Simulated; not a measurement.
# Monolayer T-CdBr2, strain +3 %: surface electronic structure, part 2 of 2

How far below the vacuum do the levels of monolayer T-CdBr2, strain +3 % lie, and where along the normal do they sit? Spin–orbit coupling is left out of the bands unless a step names it.

DFT, PBEsol, plane-wave PAW, scalar-relativistic; PAW set soft_1.

So far, gap on the k-mesh (eV): step 2 (relaxation) 3.27.

## 3. Layer-resolved bands, DOS and potential (continued)

A(k,E), middle over k along the path and E. Zero: valence-band maximum.

Ten even steps from '_' (0.003 eV⁻¹) to '@' (0.445 eV⁻¹), each cell a mean:
```
####%%%%######++::______________..--==--::........::++######
........::::::==**++::______..==**++++**############++::....
________________..--++++==++++--..____......::::::..________
____________________..::--::..______________________________
____________________________________________________________
____________________________________________________________
____________________________________________________________
____________________________________________________________
____________________............__________........__________
====================++**##**++==========++++******++++======
****++++++++****####@@%%%%%%@@@@%%**++================++****
....::::--------****==::::::--++++****++++========--::......
::------==++####--..__________..--==----==++********++==--::
@@@@%%%%%%**==....______________..::====::........::==##%%@@
++++++==--::......::::::::::::::......::======--====++++**++
::::::::--==++**####################**==------------::::::::
**********++--::..................::--==****######**********
..........______________________________....................
____________________________________________________________
____________________________________________________________
____________________________________________________________
____________________________________________________________
```
Columns: k along the path (Å⁻¹) from 0 to 2.44; rows upwards: E (eV) from -6.04 to 4.65.

Peaks of A(k,E) at the labelled points: for each region the eleven nearest the zero at most, each over 6 % of that point's highest, and the highest may be left out; weight and spread sum the levels within three half widths or 0.3 eV, so near peaks share levels. Peaks of the spectral function, the first 40 of 41 rows:

| point | weight on | E (eV) | A (1/eV) | weight near the peak | rms spread of levels (eV) |
| --- | --- | --- | --- | --- | --- |
| K | total | -3.38 | 1.703 | 1 | 0 |
| K | total | -2.08 | 3.559 | 3 | 0.195 |
| K | total | -1.72 | 2.323 | 3 | 0.195 |
| K | total | -0.26 | 3.26 | 2 | 0 |
| K | total | 4.56 | 1.6 | 1 | 0 |
| K | top | -3.38 | 0.432 | 0.25 | 0 |
| K | top | -2.08 | 1.048 | 0.948 | 0.202 |
| K | top | -1.72 | 0.803 | 0.948 | 0.202 |
| K | top | -0.26 | 1.038 | 0.637 | 0 |
| K | top | 4.56 | 0.397 | 0.248 | 0 |
| K | middle | -3.38 | 0.39 | 0.233 | 0 |
| K | middle | -2.1 | 0.699 | 0.463 | 0.116 |
| K | middle | -0.26 | 0.48 | 0.294 | 0 |
| K | middle | 4.56 | 0.492 | 0.308 | 0 |
| Γ | total | -2.8 | 1.645 | 1 | 0 |
| Γ | total | -0.44 | 5.187 | 5 | 0.222 |
| Γ | total | -0.02 | 4.03 | 5 | 0.222 |
| Γ | total | 3.28 | 1.641 | 1 | 0 |
| Γ | top | -2.8 | 0.393 | 0.236 | 0 |
| Γ | top | -0.44 | 1.797 | 1.746 | 0.221 |
| Γ | top | -0.02 | 1.43 | 1.746 | 0.221 |
| Γ | top | 3.28 | 0.394 | 0.237 | 0 |
| Γ | middle | -2.8 | 0.484 | 0.301 | 0 |
| Γ | middle | -0.46 | 0.448 | 0.475 | 0.234 |
| Γ | middle | -0.02 | 0.425 | 0.475 | 0.234 |
| Γ | middle | 3.28 | 0.369 | 0.229 | 0 |
| M | total | -3.42 | 1.717 | 1 | 0 |
| M | total | -2.6 | 1.773 | 1 | 0 |
| M | total | -1.28 | 2.667 | 2 | 0.102 |
| M | total | -0.1 | 3.089 | 2 | 0.053 |
| M | total | 3.86 | 1.616 | 1 | 0 |
| M | top | -3.42 | 0.437 | 0.249 | 0 |
| M | top | -2.6 | 0.548 | 0.311 | 0 |
| M | top | -1.28 | 0.849 | 0.637 | 0.102 |
| M | top | -0.1 | 1.017 | 0.66 | 0.052 |
| M | top | 3.86 | 0.389 | 0.24 | 0 |
| M | middle | -3.44 | 0.424 | 0.255 | 0 |
| M | middle | -2.6 | 0.283 | 0.156 | 0 |
| M | middle | -1.22 | 0.38 | 0.277 | 0.101 |
| M | middle | -0.12 | 0.42 | 0.267 | 0.049 |

The DOS has structure finer than the step of the table below, so its rows give means over 1 eV, whole bins alone (the curve runs from -15.4 to 8.73 eV). Peaks (eV: height): total -13.1: 12.6, -6.5: 26.0, -1.2: 7.33, -0.2: 8.36; Br 4p -2.4: 2.81, -1.7: 4.20, -1.2: 7.04, -0.2: 8.03; Cd 4d -6.5: 25.3; Br 4s -13.1: 12.2; Cd 5s -3.4: 1.43, 4.3: 2.46.

* holds the states left over by the projection beside any projected weight of its own. The DOS by E, zero at the valence-band maximum; means over each step; values in states/eV/cell:

| E (eV) | total | Br 4p | Cd 4d | Br 4s | Cd 5s | Cd 5p* |
| --- | --- | --- | --- | --- | --- | --- |
| -14 | 0.170 | 9.2e-4 | 1.4e-4 | 0.143 | 0.0261 | 1.8e-5 |
| -13 | 3.83 | 0.0129 | 0.0599 | 3.64 | 0.108 | 7.5e-4 |
| -12 | 0 | 0 | 0 | 0 | 0 | 0 |
| -11 | 0 | 0 | 0 | 0 | 0 | 0 |
| -10 | 0 | 0 | 0 | 0 | 0 | 0 |
| -9 | 0 | 0 | 0 | 0 | 0 | 0 |
| -8 | 0 | 0 | 0 | 0 | 0 | 0 |
| -7 | 6.00 | 0.201 | 5.76 | 0.0280 | 0.00452 | 0.00514 |
| -6 | 4.00 | 0.0642 | 3.91 | 0.0291 | 0.00268 | 0.00192 |
| -5 | 0 | 0 | 0 | 0 | 0 | 0 |
| -4 | 0.134 | 0.0841 | 0.00346 | 0.00174 | 0.0436 | 6.8e-4 |
| -3 | 2.06 | 1.37 | 0.0391 | 0.0745 | 0.559 | 0.0170 |
| -2 | 2.48 | 2.35 | 0.0383 | 0.00546 | 0.00417 | 0.0849 |
| -1 | 3.21 | 3.08 | 0.0368 | 0.00385 | 0.00507 | 0.0804 |
| 0 | 4.12 | 3.95 | 0.152 | 0.00120 | 0.00135 | 0.0177 |
| 1 | 0 | 0 | 0 | 0 | 0 | 0 |
| 2 | 0 | 0 | 0 | 0 | 0 | 0 |
| 3 | 0.0546 | 0.0149 | 1.0e-4 | 0.00587 | 0.0322 | 0.00157 |
| 4 | 1.81 | 0.603 | 0.00141 | 0.0529 | 1.03 | 0.124 |
| 5 | 0.192 | 0.0480 | 4.4e-5 | 0.00182 | 0.0797 | 0.0621 |
| 6 | 0.833 | 0.0156 | 9.6e-5 | 0.00193 | 0.0134 | 0.802 |
| 7 | 2.08 | 0.0380 | 3.4e-4 | 0.00191 | 0.0155 | 2.03 |
| 8 | 3.58 | 0.0488 | 3.7e-4 | 8.0e-4 | 0.00393 | 3.52 |

This run's widths, added to any smearing of the DOS itself: Gaussian 0.2 eV, Lorentzian 0.05 eV plus 0.08 an eV of depth. Table of intensity by binding energy, zero at the valence-band maximum; values in % of the maximum within 13 eV:

| binding energy (eV) | 21.2 eV | 150 eV | 1486.7 eV | 8047.8 eV |
| --- | --- | --- | --- | --- |
| -1 | 0.911 | 0.663 | 0.442 | 0.922 |
| 0 | 69.3 | 37.8 | 21.2 | 51.3 |
| 1 | 38.1 | 20.4 | 11.1 | 28.2 |
| 2 | 25.1 | 13.9 | 7.73 | 19.3 |
| 3 | 17.1 | 11.9 | 6.83 | 21.4 |
| 4 | 2.98 | 3.07 | 2.39 | 4.37 |
| 5 | 2.56 | 4.67 | 4.48 | 5.10 |
| 6 | 15.4 | 32.0 | 31.9 | 32.2 |
| 7 | 20.7 | 42.3 | 42.1 | 42.5 |
| 8 | 2.47 | 5.20 | 5.04 | 5.80 |
| 9 | 0.897 | 2.17 | 1.93 | 3.07 |
| 10 | 0.470 | 1.62 | 1.23 | 3.16 |
| 11 | 0.293 | 2.07 | 1.27 | 5.30 |
| 12 | - | 5.17 | 2.67 | 15.3 |
| 13 | - | 21.7 | 10.5 | 66.6 |
| 14 | - | 7.65 | 3.77 | 23.4 |
| 15 | - | 2.15 | 1.11 | 6.38 |

Maxima picked by a test of local sharpness, so broad peaks and shoulders can be missing; peaks within 0.45 eV of a curve's cut are left out. Valence peaks, by row:

| photon energy (eV) | binding energy (eV) | height (% of the maximum within 13 eV) | main shell | its share (%) |
| --- | --- | --- | --- | --- |
| 21.2 | 6.545 | 48.28 | Cd 4d | 93.07 |
| 21.2 | 3.245 | 20.62 | Br 4p | 96.66 |
| 21.2 | 2.245 | 28.62 | Br 4p | 98.33 |
| 21.2 | 1.695 | 39.43 | Br 4p | 98.77 |
| 21.2 | 1.195 | 58.7 | Br 4p | 99.21 |
| 21.2 | 0.1945 | 100 | Br 4p | 98.45 |
| 150 | 13.09 | 22.49 | Br 4s | 96.28 |
| 150 | 6.545 | 100 | Cd 4d | 97.52 |
| 150 | 3.245 | 14.29 | Br 4p | 72.04 |
| 150 | 2.245 | 15.82 | Br 4p | 91.9 |
| 150 | 1.695 | 21.28 | Br 4p | 94.53 |
| 150 | 1.195 | 31.17 | Br 4p | 96.49 |
| 150 | 0.1945 | 54.27 | Br 4p | 93.69 |
| 1487 | 13.09 | 10.94 | Br 4s | 93.23 |
| 1487 | 6.545 | 100 | Cd 4d | 98.73 |
| 1487 | 3.295 | 8.233 | Br 4p | 65.74 |
| 1487 | 2.245 | 8.793 | Br 4p | 87.11 |
| 1487 | 1.695 | 11.67 | Br 4p | 90.83 |
| 1487 | 1.195 | 16.85 | Br 4p | 94.08 |
| 1487 | 0.1945 | 30.22 | Br 4p | 88.69 |
| 8048 | 13.14 | 69.22 | Br 4s | 97.91 |
| 8048 | 6.545 | 100 | Cd 4d | 95.23 |
| 8048 | 3.245 | 26.08 | Br 4p | 54.45 |
| 8048 | 2.245 | 22.18 | Br 4p | 90.39 |
| 8048 | 1.695 | 29.5 | Br 4p | 94.06 |
| 8048 | 1.195 | 43.18 | Br 4p | 96.09 |
| 8048 | 0.1945 | 73.75 | Br 4p | 95.12 |

From the valence-band maximum. Table of planar mean, electrostatic potential by z:

| z (Å) | planar mean, electrostatic potential (eV) |
| --- | --- |
| 0.0 | 7.33 |
| 0.5 | 7.33 |
| 1.0 | 7.33 |
| 1.5 | 7.33 |
| 2.0 | 7.33 |
| 2.5 | 7.33 |
| 3.0 | 7.33 |
| 3.5 | 7.33 |
| 4.0 | 7.33 |
| 4.5 | 7.32 |
| 5.0 | 7.31 |
| 5.5 | 7.27 |
| 6.0 | 7.04 |
| 6.5 | 5.91 |
| 7.0 | 0.799 |
| 7.5 | -4.32 |
| 8.0 | -2.86 |
| 8.5 | -1.44 |
| 9.0 | -2.72 |
| 9.5 | -1.73 |
| 10.0 | -2.15 |
| 10.5 | -4.51 |
| 11.0 | -0.796 |
| 11.5 | 5.26 |
| 12.0 | 6.91 |
| 12.5 | 7.24 |
| 13.0 | 7.31 |
| 13.5 | 7.32 |
| 14.0 | 7.33 |
| 14.5 | 7.33 |
| 15.0 | 7.33 |
| 15.5 | 7.33 |
| 16.0 | 7.33 |
| 16.5 | 7.33 |
| 17.0 | 7.33 |
| 17.5 | 7.33 |

Shapes are the site's partial DOS without matrix elements, which overweights lines from ligand s bands. Table of intensity by emission energy less the core level's binding energy, zero at the valence-band maximum; read off at these points; values in % of the unpolarised maximum:

| emission energy less the core level's binding energy (eV) | Br K-beta valence | Br K-beta valence, E along x | Br K-beta valence, E along y | Br K-beta valence, E along z | Br L3-N1 |
| --- | --- | --- | --- | --- | --- |
| -15.0 | 1.42 | 1.40 | 1.40 | 1.46 | 26.9 |
| -14.0 | 1.69 | 1.65 | 1.65 | 1.77 | 64.7 |
| -13.0 | 2.01 | 1.97 | 1.97 | 2.09 | 98.7 |
| -12.0 | 2.38 | 2.37 | 2.37 | 2.40 | 51.0 |
| -11.0 | 2.89 | 2.92 | 2.92 | 2.84 | 21.7 |
| -10.0 | 3.68 | 3.75 | 3.75 | 3.54 | 11.2 |
| -9.0 | 4.92 | 5.05 | 5.05 | 4.65 | 6.88 |
| -8.0 | 7.01 | 7.25 | 7.25 | 6.51 | 4.94 |
| -7.0 | 10.2 | 10.6 | 10.6 | 9.41 | 4.72 |
| -6.0 | 13.8 | 14.2 | 14.2 | 12.8 | 4.01 |
| -5.0 | 20.0 | 20.8 | 20.8 | 18.5 | 2.68 |
| -4.0 | 34.2 | 35.6 | 35.6 | 31.5 | 2.94 |
| -3.0 | 56.7 | 58.4 | 58.4 | 53.2 | 4.29 |
| -2.0 | 81.6 | 83.6 | 83.6 | 77.5 | 2.34 |
| -1.0 | 99.1 | 97.8 | 97.8 | 102 | 1.44 |
| -0.8 | 99.9 | 97.4 | 97.4 | 105 | 1.34 |
| -0.6 | 99.3 | 95.7 | 95.7 | 107 | 1.25 |
| 0.0 | 86.3 | 81.2 | 81.2 | 96.6 | 1.00 |
| 1.0 | 46.9 | 44.1 | 44.1 | 52.6 | 0.746 |

Window up to 8.7 eV. Shell moments, by row:

| element | shell | occupied states an atom | centre of occupied part (eV) | rms width of occupied part (eV) | centre up to the window's top (eV) | rms width up to the window's top (eV) |
| --- | --- | --- | --- | --- | --- | --- |
| Br | 4s | 1.965 | -12.81 | 1.698 | -12.53 | 2.746 |
| Br | 4p | 5.555 | -1.354 | 1.375 | -0.9459 | 2.05 |
| Cd | 5s | 0.7545 | -5.026 | 3.887 | 0.6218 | 5.156 |
| Cd | 5p* | 0.2085 | -1.767 | 1.36 | 7.445 | 1.729 |
| Cd | 4d | 9.993 | -6.437 | 1.06 | -6.434 | 1.078 |

Shapes are the site's partial DOS without matrix elements, which overweights lines from ligand s bands. Emission peaks, by row:

| line | energy (eV) | height (%) |
| --- | --- | --- |
| Br K-beta valence | -0.7945 | 100 |
| Br K-beta valence, E along x | -0.9445 | 97.83 |
| Br K-beta valence, E along y | -0.9445 | 97.83 |
| Br K-beta valence, E along z | -0.5445 | 106.7 |
| Br L3-N1 | -13.14 | 100 |

The spectra weight each projected shell by its atomic cross section (Dirac–Hartree–Slater) and angular factor, for unpolarised light with the analyser at 45° from the beam. Broadening, on top of any smearing of the DOS itself: a Gaussian of 0.2 eV and a Lorentzian of 0.05 eV plus 0.08 times the binding energy (full widths), Fermi edge at 20 K. Each atom is damped by exp[−depth/(λ cos θ)], θ = 60° from the normal, λ from the universal curve. Curves are cut 10 eV under the photon energy, above any shell that the free atom's threshold puts out of reach, or at the lower edge of the window: 11.2 eV at 21.2 eV, 15.4 eV at 150 eV, 15.4 eV at 1486.7 eV and 15.4 eV at 8047.8 eV. A star in tables and legends marks shells that hold the states left over by the projection (0.8 % of the filled ones), a stand-in for orbitals that the files don't project on. Dipole terms alone, which is rough above 3 keV; no background, satellites or final-state effects.

How the area divides among the shells (%):

| shell | 21.2 eV | 150 eV | 1486.7 eV | 8047.8 eV |
| --- | --- | --- | --- | --- |
| Br 4s | 0.0 | 17.7 | 11.1 | 36.4 |
| Br 4p | 74.7 | 33.5 | 23.6 | 30.3 |
| Cd 5s | 0.0 | 0.8 | 0.6 | 2.5 |
| Cd 4d | 25.2 | 47.8 | 64.6 | 30.6 |

Cross sections used, in Mb an electron:

| shell | 21.2 eV | 150 eV | 1486.7 eV | 8047.8 eV |
| --- | --- | --- | --- | --- |
| Br 4s | - | 0.046 | 0.0013 | 3.9e-5 |
| Br 4p | 3.2 | 0.026 | 8.7e-4 | 9.9e-6 |
| Cd 5s | 0.0084 | 0.012 | 3.6e-4 | 1.4e-5 |
| Cd 4d | 0.96 | 0.037 | 0.0026 | 1.1e-5 |

Regions along c: top from 10.2 to 14.6 Å, middle from 8.5 to 9.7 Å.

States with weight above 0.08 nearest the zero at K of the zone, within the window kept, -3.4 to 4.5 eV (levels that the program groups as degenerate share a row):

| E (eV) | weight, total | weight, top | weight, middle |
| --- | --- | --- | --- |
| -3.38 | 1.00 | 0.25 | 0.23 |
| -2.10 | 2.00 | 0.57 | 0.42 |
| -1.69 | 1.00 | 0.38 | 0.04 |
| -0.26 | 2.00 | 0.64 | 0.29 |
| 4.55 | 1.00 | 0.25 | 0.31 |

States with weight above 0.08 nearest the zero at Γ of the zone, within the window kept, -3.4 to 4.5 eV (levels that the program groups as degenerate share a row):

| E (eV) | weight, total | weight, top | weight, middle |
| --- | --- | --- | --- |
| -2.81 | 1.00 | 0.24 | 0.30 |
| -0.51 | 1.00 | 0.30 | 0.14 |
| -0.43 | 2.00 | 0.74 | 0.11 |
| -0.01 | 2.00 | 0.71 | 0.22 |
| 3.27 | 1.00 | 0.24 | 0.23 |

States with weight above 0.08 nearest the zero at M of the zone, within the window kept, -3.4 to 4.5 eV (levels that the program groups as degenerate share a row):

| E (eV) | weight, total | weight, top | weight, middle |
| --- | --- | --- | --- |
| -3.44 | 1.00 | 0.25 | 0.26 |
| -2.61 | 1.00 | 0.31 | 0.16 |
| -1.39 | 1.00 | 0.33 | 0.12 |
| -1.18 | 1.00 | 0.31 | 0.16 |
| -0.16 | 1.00 | 0.28 | 0.18 |
| -0.05 | 1.00 | 0.38 | 0.08 |
| 3.86 | 1.00 | 0.24 | 0.30 |

The largest force component on a free atom is 0.009 eV/Å, so the atoms are at rest for these settings too.

## 4. Outcome

| Property | Result |
| --- | --- |
| ionisation potential | 7.33 eV |
| electron affinity (Kohn–Sham) | 4.06 eV |

What this shows: The valence top of monolayer T-CdBr2, strain +3 % lies 7.33 eV below the vacuum and the lowest empty level 4.06 eV. The gap on the path is nearly direct (the least direct gap, at Γ, is within 0.03 eV). At 21.2 eV the valence spectrum has its highest listed peaks within 10.8 eV at 0.2 eV (Br 4p), 1.2 eV (Br 4p), 1.7 eV (Br 4p), 2.2 eV (Br 4p) and 6.5 eV (Cd 4d). At 1486.7 eV the valence spectrum has its highest listed peaks within 13 eV at 0.2 eV (Br 4p) and 6.5 eV (Cd 4d). The shell named is the one with most of the intensity, cross sections included, not always the one with most states there. In the main run, from 1486.7 eV towards hard X-rays the Br 4s share grows by 25 points, as its cross section falls more slowly with photon energy than those of the shells it gains on. The strain counts from the parent's lattice, not from this functional's own. Semilocal functionals put filled localised shells such as Cd 4d too near the top of the filled states. Spin–orbit coupling is left out, which matters for the heavy atoms here. The affinity uses the Kohn–Sham gap, which is too small, so the true affinity is lower and the true ionisation potential usually higher.

Run times and hardware (CdBr2, 3 atoms, k-mesh 6×6×1, cutoff 420 eV), all on 4 threads of Arm Neoverse V1, shared host:

| run | level | wall time |
| --- | --- | --- |
| relaxation of atoms | PBEsol+D3(BJ) | 2.8 s |
| SCF, states at listed k-points and DOS | PBEsol | 3.9 s |

[Logs are printed without paths, hosts, clocks, repeated set-up lines and the standing remarks that a program may print on its own settings, such as how far it seeks lower states.]

[Hosts, paths, dates, database ids (printed as entryN), source tags and the programs' standing remarks are cut or masked in the printed files.]

[Maps of the electrostatic potential energy from the program leave out the sawtooth potential of an applied field or a dipole correction, so their vacuum need not be flat; work functions include it.]
